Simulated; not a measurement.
# Which magnetic ion is it?

A crystal has the composition Cs2MF6, where M is a 3d element. A calculation (PBE+U, spin-orbit coupling in second variation) gives:

| Item | Value |
| --- | --- |
| S | 3/2 |
| g | 1.9939 (isotropic) |
| moment in its sphere | 2.53 μB |

**Question.** Which ion is it, and why?

The crystal is Cs2MnF6, space group Fm-3m. The spin sits on Mn, with 6 F at 1.82 Å round it. With the usual charges of the other elements M must be +4. High-spin ions of that charge with S = 3/2 are d3 and d7, Mn and Cu; the sign of the g shift picks Mn⁴⁺ d³. Low-spin ions are left aside. The shift is negative: in a shell less than half full the orbital moment opposes the spin.

Run time: 67 s on 2 threads of AMD EPYC 9R14 (Zen 4), shared host (SCF, magnetic anisotropy and fields at the nuclei, PBE+U, spin-polarised, Cs2MnF6, 9 atoms, k-mesh 4×4×4, cutoff 420 eV).

[Hosts, paths, dates, database ids (printed as entryN), source tags and the programs' standing remarks are cut or masked in the printed files.]
